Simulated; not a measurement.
**EuCd2As2: parallel and opposed starts**

Does EuCd2As2 prefer parallel or opposed moments?

Program: an electronic-structure code. Level of theory: PBEsol with U = 6 eV on Eu f; plane-wave spin-polarised DFT, collinear, default PAW files, self-consistent single point. Results are calculated unless marked as measured.

Experimental background.

“Evidence of Ba substitution induced spin-canting in the magnetic Weyl semimetal EuCd2As2” (2020, arxiv:2005.05217) reports for EuCd2As2, trigonal, CaAl2Si2-type, by SQUID magnetisation (salt-flux grown crystal, 2 K): moment (saturated moment per Eu) about 7.65 μB [Field-saturated moment, above the ideal 7 muB of Eu2+; the paper also quotes 7.67 muB].

Report form: the programs' logs are mostly left out.

## Step 1: Starting point

Symmetry: P-3m1, No. 164, trigonal system. Conventional cell: a = 4.470 Å, b = 4.470 Å, c = 7.278 Å, α = 90.00°, β = 90.00°, γ = 120.00°. Eu has 6 As at 3.13 Å nearest. Nearest to Cd lie 4 As at 2.73 to 2.84 Å. Nearest to As lie 4 Cd at 2.73 to 2.84 Å and 3 Eu at 3.13 Å. Farther neighbours are not listed.

## Step 2: Order 1, typed as ferro +

The first start has every moment pointing the same way.

File input.yaml:

```yaml
crystal:
  lattice:
    - [4.4703698436, 0.0, 0.0]
    - [-2.2351849218, 3.8714538489, 0.0]
    - [0.0, 0.0, 7.27756699]
  atoms:
    - { symbol: Eu, position: [0.0, 0.0, 0.0], spin: 7.0 }
    - { symbol: Cd, position: [0.66666667, 0.33333333, 0.3652425] }
    - { symbol: Cd, position: [0.33333333, 0.66666667, 0.6347575] }
    - { symbol: As, position: [0.66666667, 0.33333333, 0.75573795] }
    - { symbol: As, position: [0.33333333, 0.66666667, 0.24426205] }
magnetization:
  spin_polarized: true
kpoints:
  mp_grid: { grid: [12, 12, 6] }
hamiltonian:
  xc: pbesol
  hubbard: { sites: [{ species: Eu, l: f, u_eff: 6.0 }] }
scf:
  occupations: { method: fermi_dirac, width: 0.15 }
  lower_state_search: "off"
checkpoint:
  write: ground.run
  compress: false
  write_wavefunctions: false
  write_every: 100000
```

The run is started by

```sh
dft run input.yaml --threads 4 --pin off --max-ram 8192MiB --backend cpu --events-out ev --progress --plain --runs-dir out
```

Wall time 63 s (4 threads of Arm Neoverse V1, shared host); peak memory 1.4 GiB; 3.9 min of CPU time.

Site moment by atom:

```
atom  site moment (μB)
 Eu1              6.90
 Cd2              0.00
 Cd3              0.00
 As4             -0.03
 As5             -0.03
```

The run ends ferromagnetic, with moments up to 6.90 μB.

## Step 3: Order 2, typed as antiferro q=(0,1/2,0) +−

Wavevectors q are in fractions of the reciprocal vectors of the first cell as typed.

Now an order with opposed moments, at the same cutoff and smearing.

The cell is doubled to 10 atoms to hold this order.

input.yaml, the sections that differ from step 2:

```yaml
crystal:
  lattice:
    - [4.4703698436, 0.0, 0.0]
    - [-4.4703698436, 7.7429076978, 0.0]
    - [0.0, 0.0, 7.27756699]
  atoms:
    - { symbol: Eu, position: [0.0, 0.0, 0.0], spin: 7.0 }
    - { symbol: Eu, position: [0.0, 0.5, 0.0], spin: -7.0 }
    - { symbol: Cd, position: [0.66666667, 0.166666665, 0.3652425] }
    - { symbol: Cd, position: [0.66666667, 0.666666665, 0.3652425] }
    - { symbol: Cd, position: [0.33333333, 0.333333335, 0.6347575] }
    - { symbol: Cd, position: [0.33333333, 0.833333335, 0.6347575] }
    - { symbol: As, position: [0.66666667, 0.166666665, 0.75573795] }
    - { symbol: As, position: [0.66666667, 0.666666665, 0.75573795] }
    - { symbol: As, position: [0.33333333, 0.333333335, 0.24426205] }
    - { symbol: As, position: [0.33333333, 0.833333335, 0.24426205] }
kpoints:
  mp_grid: { grid: [12, 6, 6] }
# magnetization, hamiltonian, scf, checkpoint: as in step 2
```

Wall time 3.1 min (4 threads); peak memory 5.1 GiB; 12 min of CPU time.

Site moment by atom:

```
atom  site moment (μB)
 Eu1              6.90
 Eu2             -6.90
 Cd3              0.00
 Cd4              0.00
 Cd5              0.00
 Cd6              0.00
 As7              0.00
 As8              0.00
 As9              0.00
As10              0.00
```

The run ends antiferromagnetic, with moments up to 6.90 μB, 0.379 meV an atom above the first run in free energy.

## Step 4: The states side by side

Lowest of the starts tried; no proof of the ground state. Ranking, by row:

```
             typed order        final state  order kept  energy over the lowest (meV an atom)  energy (meV a magnetic atom)  largest moment (μB)  net moment (μB a cell)  atoms
                 ferro +      ferromagnetic         yes                                     0                             0                6.898                   6.995      5
antiferro q=(0,1/2,0) +-  antiferromagnetic         yes                                 0.379                         1.895                  6.9                       0     10
```

## Step 5: Results

| Property | Result |
| --- | --- |
| lowest state found | ferromagnetic (typed ferro +) |
| largest site moment in that state | 6.90 μB |
| net moment a cell in that state | 6.99 μB |
| next state | antiferromagnetic, 1.90 meV a magnetic atom higher |

In words: Of the runs that finished, the ferromagnetic state from the start «ferro +» lies lowest, with moments up to 6.90 μB, 1.9 meV a magnetic atom below the next, an antiferromagnetic state. The two lowest states lie so close that the mesh, the functional or spin–orbit coupling could swap them. The moments on Eu change by no more than 1 % between the orders, so they keep their size.

**Limits.** Only free energies at a smearing of 0.15 eV are compared; with states at the Fermi level the differences shift at zero width. Only 2 distinct end states were reached, which is no proof of the ground state: further patterns and wavevectors are not in the ranking. Computed site moments are spin alone, and a bulk measurement is set against the net moment of the parallel state; measured ones hold the orbital part as well. The cell is a computed entry of a database, at its computed volume; whether it is the phase that this substance takes at low temperature was not checked, so the results belong to this structure alone. The program's own search for lower states was off in the run that this rests on. The 4f shell is half filled, so it carries no orbital moment to first order.

Comparison with the measured values:

```
                                     quantity  measured  PBEsol with U = 6 eV on Eu f
moment (net of the parallel state, a Eu) (μB)      7.65                 6.99 (-8.6 %)
```

Measured values from arxiv:2005.05217 (2020).

**Verdict.** The moment is off by -8.6 %. No cell relaxation is part of this session.

[Logs and program files are shortened in this print: banners, set-up blocks, solver, clock and traceback lines can be left out without a mark of their own.]

[Logs are printed without paths, hosts, clocks, repeated set-up lines and the standing remarks that a program may print on its own settings, such as how far it seeks lower states.]

[Hosts, paths, dates, database ids (printed as entryN), source tags and the programs' standing remarks are cut or masked in the printed files.]

[Where a cell is said to come from a database of computed structures, the database is the Materials Project.]
